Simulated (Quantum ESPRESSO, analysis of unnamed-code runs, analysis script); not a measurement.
# Where Nb_Sn puts its levels in SnO2 (P4_2/mnm) (Quantum ESPRESSO)

Aim: transition levels and formation energies of Nb_Sn in SnO2 (P4_2/mnm), from a cell of 72 host atoms with 1 Sn taken out and 1 Nb put in.

Program: Quantum ESPRESSO 7.5. Level of theory: Quantum ESPRESSO plane-wave DFT, PBEsol, GBRV 1.5 PBEsol potentials. Results are calculated unless marked as measured.

### Step 1. The structure

The cell holds 72 atoms: 23 Sn, 48 O and 1 Nb. Its edges and angles: a = 9.545 Å, b = 9.545 Å, c = 9.642 Å, α = 90.0°, β = 90.0°, γ = 90.0°. It derives from SnO2 (space group P4_2/mnm). Nearest the centre at fractional (0.500, 0.500, 0.667): Nb68 at 0.00 Å, O18 at 2.07 Å, O71 at 2.07 Å, O28 at 2.07 Å, O45 at 2.07 Å, O34 at 2.07 Å, O51 at 2.07 Å, Sn62 at 3.21 Å.

Structure file:

```
CELL_PARAMETERS angstrom
9.54511 0.00000 0.00000
0.00000 9.54511 0.00000
0.00000 0.00000 9.64163
ATOMIC_POSITIONS crystal
Sn 0.25000 0.25000 0.16667
Sn 0.00000 0.00000 0.00000
O 0.09685 0.40315 0.16667
O 0.40315 0.09685 0.16667
O 0.15315 0.15315 0.00000
O 0.34685 0.34685 0.00000
Sn 0.25000 0.25000 0.50000
Sn 0.00000 0.00000 0.33333
O 0.09685 0.40315 0.50000
O 0.40315 0.09685 0.50000
O 0.15315 0.15315 0.33333
O 0.34685 0.34685 0.33333
Sn 0.25000 0.25000 0.83333
Sn 0.00000 0.00000 0.66667
O 0.09685 0.40315 0.83333
O 0.40315 0.09685 0.83333
O 0.15315 0.15315 0.66667
O 0.34685 0.34685 0.66667
Sn 0.25000 0.75000 0.16667
Sn 0.00000 0.50000 0.00000
O 0.09685 0.90315 0.16667
O 0.40315 0.59685 0.16667
O 0.15315 0.65315 0.00000
O 0.34685 0.84685 0.00000
Sn 0.25000 0.75000 0.50000
Sn 0.00000 0.50000 0.33333
O 0.09685 0.90315 0.50000
O 0.40315 0.59685 0.50000
O 0.15315 0.65315 0.33333
O 0.34685 0.84685 0.33333
Sn 0.25000 0.75000 0.83333
Sn 0.00000 0.50000 0.66667
O 0.09685 0.90315 0.83333
O 0.40315 0.59685 0.83333
O 0.15315 0.65315 0.66667
O 0.34685 0.84685 0.66667
Sn 0.75000 0.25000 0.16667
Sn 0.50000 0.00000 0.00000
O 0.59685 0.40315 0.16667
O 0.90315 0.09685 0.16667
O 0.65315 0.15315 0.00000
O 0.84685 0.34685 0.00000
Sn 0.75000 0.25000 0.50000
Sn 0.50000 0.00000 0.33333
O 0.59685 0.40315 0.50000
O 0.90315 0.09685 0.50000
O 0.65315 0.15315 0.33333
O 0.84685 0.34685 0.33333
Sn 0.75000 0.25000 0.83333
Sn 0.50000 0.00000 0.66667
O 0.59685 0.40315 0.83333
O 0.90315 0.09685 0.83333
O 0.65315 0.15315 0.66667
O 0.84685 0.34685 0.66667
Sn 0.75000 0.75000 0.16667
Sn 0.50000 0.50000 0.00000
O 0.59685 0.90315 0.16667
O 0.90315 0.59685 0.16667
O 0.65315 0.65315 0.00000
O 0.84685 0.84685 0.00000
Sn 0.75000 0.75000 0.50000
Sn 0.50000 0.50000 0.33333
O 0.59685 0.90315 0.50000
O 0.90315 0.59685 0.50000
O 0.65315 0.65315 0.33333
O 0.84685 0.84685 0.33333
Sn 0.75000 0.75000 0.83333
Nb 0.50000 0.50000 0.66667
O 0.59685 0.90315 0.83333
O 0.90315 0.59685 0.83333
O 0.65315 0.65315 0.66667
O 0.84685 0.84685 0.66667
```

The host's dielectric constants go in as inputs: (4.58, 4.58, 4.84) along x, y and z for the electrons alone, (13.34, 13.34, 10.15) along x, y and z with the ions, from a response run on this crystal (DFPT, PBEsol, ph.x of Quantum ESPRESSO) at that run's own cell.

The cell's shortest repeat is 9.5 Å.

### Step 2. Quantum ESPRESSO: the charge states

Each charge needs its own total energy at its own relaxed structure. These runs start from structures relaxed at a lower cutoff in the same cell. A uniform background keeps charged cells neutral.

Method: Quantum ESPRESSO plane-wave DFT, PBEsol, GBRV 1.5 PBEsol potentials. One state in full; the table below says how the others differ.

The input, pw.in:

```
&CONTROL
  calculation = 'relax'
  prefix = 'pwscf'
  outdir = './tmp'
  pseudo_dir = './pseudo'
  tprnfor = .true.
  disk_io = 'low'
  nstep = 70
  forc_conv_thr = 0.00097
  etot_conv_thr = 0.0001
/
&SYSTEM
  ibrav = 0
  nat = 72
  ntyp = 3
  ecutwfc = 40
  ecutrho = 324
  nbnd = 315
  occupations = 'fixed'
  tot_charge = 1
  nosym = .true.
/
&ELECTRONS
  conv_thr = 7d-08
  electron_maxstep = 100
  mixing_beta = 0.5
/
&IONS
  ion_dynamics = 'bfgs'
/
ATOMIC_SPECIES
Sn   118.7100 sn_pbesol_v1.4.uspp.F.UPF
O     15.9990 o_pbesol_v1.2.uspp.F.UPF
Nb    92.9064 nb_pbesol_v1.uspp.F.UPF
CELL_PARAMETERS angstrom
   9.5451098352    0.0000000000    0.0000000000
   0.0000000000    9.5451098352    0.0000000000
   0.0000000000    0.0000000000    9.6416253861
ATOMIC_POSITIONS crystal
Sn     0.2506229698    0.2506127331    0.1665058908
Sn     0.0000292648   -0.0003171109    0.0002973587
[... 15 atom lines left out ...]
O      0.3500851331    0.3512864031    0.6664049387
[... 9 atom lines left out ...]
O      0.4051617456    0.5948358506    0.5079290444
[... 5 atom lines left out ...]
O      0.4049690095    0.5947483373    0.8250122296
O      0.1533090120    0.6529370841    0.6665443511
O      0.3467824956    0.8468748774    0.6664894987
[... 8 atom lines left out ...]
O      0.5947527794    0.4049197643    0.5082140450
[... 5 atom lines left out ...]
O      0.5944929255    0.4045518499    0.8245271513
[... 2 atom lines left out ...]
O      0.8469994164    0.3466573672    0.6666593217
[... 1 atom line left out ...]
Sn     0.5000894940    0.4995458746    0.0002785378
[... 5 atom lines left out ...]
Sn     0.5000829765    0.4994669355    0.3323755146
[... 5 atom lines left out ...]
Nb     0.4993529829    0.5001012738    0.6663468536
[... 2 atom lines left out ...]
O      0.6489524116    0.6488181601    0.6665947428
O      0.8461680376    0.8461164701    0.6665295629
K_POINTS crystal
1
0.25 0.25 0.25 1.0
```

The input, pp_potential.in:

```
&INPUTPP
  prefix = 'pwscf'
  outdir = './tmp'
  filplot = 'potential.dat'
  plot_num = 11
/
&PLOT
  nfile = 1
  filepp(1) = 'potential.dat'
  iflag = 3
  output_format = 6
  fileout = 'potential.cube'
/
```

Run with:

```sh
$ OMP_NUM_THREADS=1 mpirun -n 4 pw.x -in pw.in > pw.out
$ OMP_NUM_THREADS=1 mpirun -n 4 pp.x -in pp_potential.in > pp_potential.out
```

The program printed:

```text
[shortened: banners, details of potentials and solvers, and blank lines are left out]
     one sub-group per band group will be used
     scalapack distributed-memory algorithm (size of sub-group:  2*  2 procs)
     bravais-lattice index     =            0
     lattice parameter (alat)  =      18.0376  a.u.
     unit-cell volume          =    5928.0071 (a.u.)^3
     number of atoms/cell      =           72
     number of atomic types    =            3
     number of electrons       =       622.00
     number of Kohn-Sham states=          315
     kinetic-energy cutoff     =      40.0000  Ry
     charge density cutoff     =     324.0000  Ry
     scf convergence threshold =      7.0E-08
     mixing beta               =       0.5000
     number of iterations used =            8  plain     mixing
     energy convergence thresh.=      1.0E-04
     force convergence thresh. =      9.7E-04
     Exchange-correlation= SLA  PW   PSX  PSC
                           (   1   4  10   8   0   0   0)
     nstep                     =           70
     crystal axes: (cart. coord. in units of alat)
               a(1) = (   1.000000   0.000000   0.000000 )
               a(2) = (   0.000000   1.000000   0.000000 )
               a(3) = (   0.000000   0.000000   1.010112 )
     PseudoPot. # 1 for Sn read from file:
     sn_pbesol_v1.4.uspp.F.UPF
     Pseudo is Ultrasoft + core correction, Zval = 14.0
[...]
PseudoPot. # 2 for O  read from file:
     o_pbesol_v1.2.uspp.F.UPF
     Pseudo is Ultrasoft + core correction, Zval =  6.0
[...]
PseudoPot. # 3 for Nb read from file:
     nb_pbesol_v1.uspp.F.UPF
     Pseudo is Ultrasoft + core correction, Zval = 13.0
[...]
Forces acting on atoms (cartesian axes, Ry/au):
     atom    1 type  1   force =    -0.00013566   -0.00027598    0.00019910
[...]
Total force =     0.006535     Total SCF correction =     0.000394
[...]
number of scf cycles    =   1
     number of bfgs steps    =   0
     energy             new  =   -5322.8573772303 Ry
     new trust radius        =       0.0019694377 bohr
[...]
ATOMIC_POSITIONS (crystal)
Sn               0.2506154490        0.2505974331        0.1665168184
[...]
Self-consistent Calculation
     iteration #  1     ecut=    40.00 Ry     beta= 0.50
     total energy              =   -5322.85741066 Ry
     estimated scf accuracy    <       0.00000674 Ry
     iteration #  2     ecut=    40.00 Ry     beta= 0.50
[...]
total energy              =   -5322.85741203 Ry
     estimated scf accuracy    <       0.00000028 Ry
     iteration #  4     ecut=    40.00 Ry     beta= 0.50
[...]
k = 0.2500 0.2500 0.2475 ( 25318 PWs)   bands (ev):
   -46.1893 -22.4814 -22.3646 -22.2536 -11.8337 -11.7815 -11.7626 -11.7571
[...]
highest occupied, lowest unoccupied level (ev):     8.9415   11.2319
!    total energy              =   -5322.85741208 Ry
     estimated scf accuracy    <       0.00000005 Ry
[...]
convergence has been achieved in   4 iterations
     Forces acting on atoms (cartesian axes, Ry/au):
     atom    1 type  1   force =    -0.00014039   -0.00024254    0.00008761
[...]
Total force =     0.004272     Total SCF correction =     0.000773
[...]
bfgs converged in   2 scf cycles and   1 bfgs steps
[...]
End of BFGS Geometry Optimization
     Final energy             =   -5322.8574120848 Ry
[...]
ATOMIC_POSITIONS (crystal)
Sn               0.2506154490        0.2505974331        0.1665168184
[...]
JOB DONE.
```

Elapsed: 7.3 min, on 4 MPI ranks of Arm Neoverse V1, shared host; peak memory 3.2 GiB; 29 min of CPU time.

The runs, on 4 MPI ranks of Arm Neoverse V1, shared host:

```
charge  moment held (μB)                k-points  occupations    outcome  force calls  largest force component (eV/Å)     time
    +1           no spin  one point at (¼, ¼, ¼)        fixed  converged            2                           0.024  7.3 min
     0                 1  one point at (¼, ¼, ¼)        fixed  converged            2                           0.017   17 min
```

### Step 3. Corrections and levels

A charged cell interacts with its periodic copies and the background. The energy of a point charge, screened by the host's static dielectric constant, removes the leading part. The potential at far atoms (Gaussian weight of 0.7 Å), less the host's and less the model's, gives a shift, which enters times the charge.

The host is the defect-free supercell at the same k-points; band edges come from the unit cell, dense mesh. Chemical potentials: Nb (bcc), O (O2 molecule) and Sn (alpha-Sn (diamond)), in the same program.

Quantum ESPRESSO, by state, in eV:

```
charge  moment (μB)  energy over the host, electrons at the valence top  point-charge term  shift at far sites  its spread  correction
    +1            0                                             552.885              0.174               0.003       0.036       0.177
     0            1                                             555.018              0.000               0.085       0.041       0.000
```

Potentials at atomic sites for charge +1, some of the atoms:

```
atom  distance from the model charge, at the starting site (Å)  potential less the host's (eV)  point-charge model (eV)
 O51                                                     1.990                          -0.558                   -0.233
 O18                                                     2.016                          -0.397                   -0.279
 O54                                                     3.621                           0.044                   -0.037
 Sn7                                                     3.752                           0.029                   -0.008
 O59                                                     3.792                          -0.004                    0.019
 O63                                                     4.256                           0.074                    0.008
 O10                                                     4.259                           0.077                    0.008
Sn32                                                     4.772                           0.096                   -0.009
 O29                                                     4.821                           0.084                    0.057
 O39                                                     4.993                          -0.023                    0.053
 O27                                                     5.681                          -0.004                    0.057
Sn20                                                     5.752                           0.108                    0.062
Sn19                                                     5.883                           0.095                    0.079
  O3                                                     6.235                           0.107                    0.081
 Sn8                                                     7.475                           0.095                    0.090
```

Levels between the charges obtained, the lowest state of each, in eV from the valence top:

```
 level  corrected  uncorrected
(+1/0)      1.957        2.133
```

Limit set by the element alone; other compounds of these elements are not counted. Chemical potentials from the elements' reference states: O 0.00 eV, Sn -5.26 eV, Nb 0.00 eV. Formation energies (O-rich), with the Fermi level at the valence top and at the conduction bottom (gap 0.90 eV):

```
charge  at valence top (eV)  at conduction bottom (eV)  correction included (eV)
    +1                -9.76                      -8.85                      0.18
     0                -7.80                      -7.80                      0.00
```

Fermi level (eV), lowest formation energy (eV) and a bar from the least value:
```
     0.00      -9.76 
     0.08      -9.68 ###
     0.16      -9.59 #####
     0.25      -9.51 ########
     0.33      -9.43 ###########
     0.41      -9.35 ##############
     0.49      -9.27 ################
     0.58      -9.18 ###################
     0.66      -9.10 ######################
     0.74      -9.02 #########################
     0.82      -8.94 ###########################
     0.90      -8.85 ##############################
```

Limit set by the element alone; other compounds of these elements are not counted. Chemical potentials from the elements' reference states: Sn 0.00 eV, O -2.63 eV, Nb 0.00 eV. Formation energies (Sn-rich), with the Fermi level at the valence top and at the conduction bottom (gap 0.90 eV):

```
charge  at valence top (eV)  at conduction bottom (eV)  correction included (eV)
    +1                -4.49                      -3.59                      0.18
     0                -2.54                      -2.54                      0.00
```

Fermi level (eV), lowest formation energy (eV) and a bar from the least value:
```
     0.00      -4.49 
     0.08      -4.41 ###
     0.16      -4.33 #####
     0.25      -4.25 ########
     0.33      -4.17 ###########
     0.41      -4.08 ##############
     0.49      -4.00 ################
     0.58      -3.92 ###################
     0.66      -3.84 ######################
     0.74      -3.75 #########################
     0.82      -3.67 ###########################
     0.90      -3.59 ##############################
```

### Step 4. Summary of results

* gap of the host: 0.90 eV
* formation energy at charge plus 1, Fermi level at the valence top, the exchanged atoms from their elements: -4.49 eV

With Quantum ESPRESSO, Nb_Sn has no stable level inside the gap between charges 0 and +1 (the lowest state changes at (+1/0) 1.96 eV), in a gap of 0.90 eV. The largest correction, 0.177 eV at charge +1, is 0.174 eV from the point charge and 0.003 eV from the shift. Of the steps between neighbouring charges, (+1/0) (1.96 eV) lies outside the gap. Where such a step puts a carrier into a host band, it costs more at these k-points than at the band edge (no band-filling term is applied), and its value means little; where the carrier stays bound, the too small gap or a large relaxation puts the step outside. At charge 0 the farther half of the atoms holds 51 % of the site moments, so the unpaired carrier is spread over the cell. At charge 0 the highest filled level, taken at these k-points, reaches the height of the host's conduction bottom or passes it, so a bound state there is at best a resonance with the band. Under O-rich conditions the lowest formation energy of the charges run is negative for Fermi levels from 0.00 to 0.90 eV. Under Sn-rich conditions the lowest formation energy of the charges run is negative for Fermi levels from 0.00 to 0.90 eV. The foreign element is taken from its own standard phase; compounds that it forms with the host's elements would lower its chemical potential, for oxides and fluorides by several eV, and raise these energies as much, so the negative values may come from the reference alone. Where the chemical potentials rest on the O2 molecule, as in the limit rich in that element, it is taken at 0 K, with no correction of the binding and no zero-point energy. Keep in mind: one k-point off the zone centre stands for the whole zone; PBEsol makes the gap too small and tends to spread out bound carriers; spin–orbit coupling, which can matter with heavy atoms, is left out.

[Logs are printed without paths, hosts, clocks, repeated set-up lines and the standing remarks that a program may print on its own settings, such as how far it seeks lower states.]

[Hosts, paths, dates, database ids (printed as entryN), source tags and the programs' standing remarks are cut or masked in the printed files.]

[Where a table of states has a column of steps, it counts the stored structures, which are thinned; the runs took as many ionic steps or more.]

[For some hosts the program warned that the k-mesh of the response run may be too coarse for force constants and the static dielectric constant; such warnings are not shown here.]
